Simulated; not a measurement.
# Magnetic starts on CoS2 monolayer

Aim: find out whether CoS2 monolayer keeps magnetic moments.

Calculated with an electronic-structure code; PBE with U = 3.15 eV on Co d; plane waves, collinear spin, no spin–orbit coupling.

Most raw output is cut from this account.

## Step 1: Set-up

The cell holds 3 atoms: 1 Co and 2 S. Its edges and angles: a = 3.210 Å, b = 3.210 Å, c = 17.539 Å, α = 90.0°, β = 90.0°, γ = 120.0°. It derives from CoS2. one layer cut from the bulk crystal, unrelaxed, 15 A of vacuum. Vacuum lies along c.

Structure file:

```cif
data_structure
_symmetry_space_group_name_H-M 'P 1'
_symmetry_Int_Tables_number 1
_cell_length_a 3.2097
_cell_length_b 3.2097
_cell_length_c 17.5387
_cell_angle_alpha 90.000
_cell_angle_beta 90.000
_cell_angle_gamma 120.000
_cell_volume 156.48
loop_
_atom_site_label
_atom_site_type_symbol
_atom_site_fract_x
_atom_site_fract_y
_atom_site_fract_z
_atom_site_occupancy
Co1 Co 0.00000 0.00000 0.50000 1
S2 S 0.33333 0.66667 0.57237 1
S3 S 0.66667 0.33333 0.42762 1
```

The cell comes from a database of computed structures, and need not be the one that the compound takes in experiment.

## Step 2: Probe run

One run in the crystal's own cell, under PBE with U = 3.15 eV on Co d, shows which elements keep a moment. Transition or f elements with 0.3 μB or more enter the spin model; moments induced on other atoms do not.

File input.yaml:

```yaml
crystal:
  lattice:
    - [3.209725853, 0.0, 0.0]
    - [-1.604862926, 2.779704128, 0.0]
    - [0.0, 0.0, 17.538735]
  atoms:
    - { symbol: Co, position: [0.0, 0.0, 0.5], spin: 3.0 }
    - { symbol: S, position: [0.333333333, 0.666666667, 0.572375] }
    - { symbol: S, position: [0.666666667, 0.333333333, 0.427625] }
magnetization:
  spin_polarized: true
kpoints:
  mp_grid: { grid: [9, 9, 1] }
hamiltonian:
  xc: pbe
  hubbard: { sites: [{ species: Co, l: d, u_eff: 3.15 }] }
scf:
  occupations: { method: fermi_dirac, width: 0.05 }
output:
  eigenvalues: true
```

The run is started by

```sh
> dft run input.yaml --threads 2 --pin off --max-ram 5120MiB --backend cpu --events-out ev --progress --plain --runs-dir out
```

It took 24 s on 2 threads of Arm Neoverse V2, shared host; peak memory 0.55 GiB; 46 s of CPU time.

No atom keeps a moment above 0.05 μB.

The run ends non-magnetic; no element reaches 0.3 μB.

## Step 3: Parallel start

The parallel start is run again with a narrower occupation width, which is kinder to small moments.

input.yaml, as its differences from that of step 2:

```diff
@@ -17,3 +17,3 @@
 scf:
-  occupations: { method: fermi_dirac, width: 0.05 }
+  occupations: { method: fermi_dirac, width: 0.04 }
 output:
```

It took 23 s on 2 threads; peak memory 0.54 GiB.

No atom keeps a moment above 0.05 μB.

The run ends non-magnetic.

## Step 4: Compensated q=(0,1/2,0) +− start

Some crystals lose a parallel moment but keep an opposed one, so this pattern is tried.

input.yaml, the sections that differ from step 3:

```yaml
crystal:
  lattice:
    - [3.209725853, 0.0, 0.0]
    - [-3.209725852, 5.559408256, 0.0]
    - [0.0, 0.0, 17.538735]
  atoms:
    - { symbol: Co, position: [0.0, 0.0, 0.5], spin: 3.0 }
    - { symbol: Co, position: [0.0, 0.5, 0.5], spin: -3.0 }
    - { symbol: S, position: [0.333333333, 0.3333333335, 0.572375] }
    - { symbol: S, position: [0.333333333, 0.8333333335, 0.572375] }
    - { symbol: S, position: [0.666666667, 0.1666666665, 0.427625] }
    - { symbol: S, position: [0.666666667, 0.6666666665, 0.427625] }
kpoints:
  mp_grid: { grid: [10, 5, 1] }
output:
  eigenvalues: true
  write_density: true
  write_potential: true
  elf: true
  volumetric_format: npy
# magnetization, hamiltonian, scf: as in step 3
```

The job ended after 2.8 min (2 threads; peak memory 1.2 GiB).

No atom keeps a moment above 0.05 μB.

The run ends non-magnetic.

## Step 5: Results

| Property | Result |
| --- | --- |
| start “parallel +” | non-magnetic |
| start “compensated q=(0,1/2,0) +−” | non-magnetic |

In words: CoS2 monolayer keeps no moment at this level from any start that finished.

[Logs and program files are shortened in this print: banners, set-up blocks, solver, clock and traceback lines can be left out without a mark of their own.]

[Logs are printed without paths, hosts, clocks, repeated set-up lines and the standing remarks that a program may print on its own settings, such as how far it seeks lower states.]

[Hosts, paths, dates, database ids (printed as entryN), source tags and the programs' standing remarks are cut or masked in the printed files.]

[Where a cell is said to come from a database of computed structures, the database is the Materials Project.]
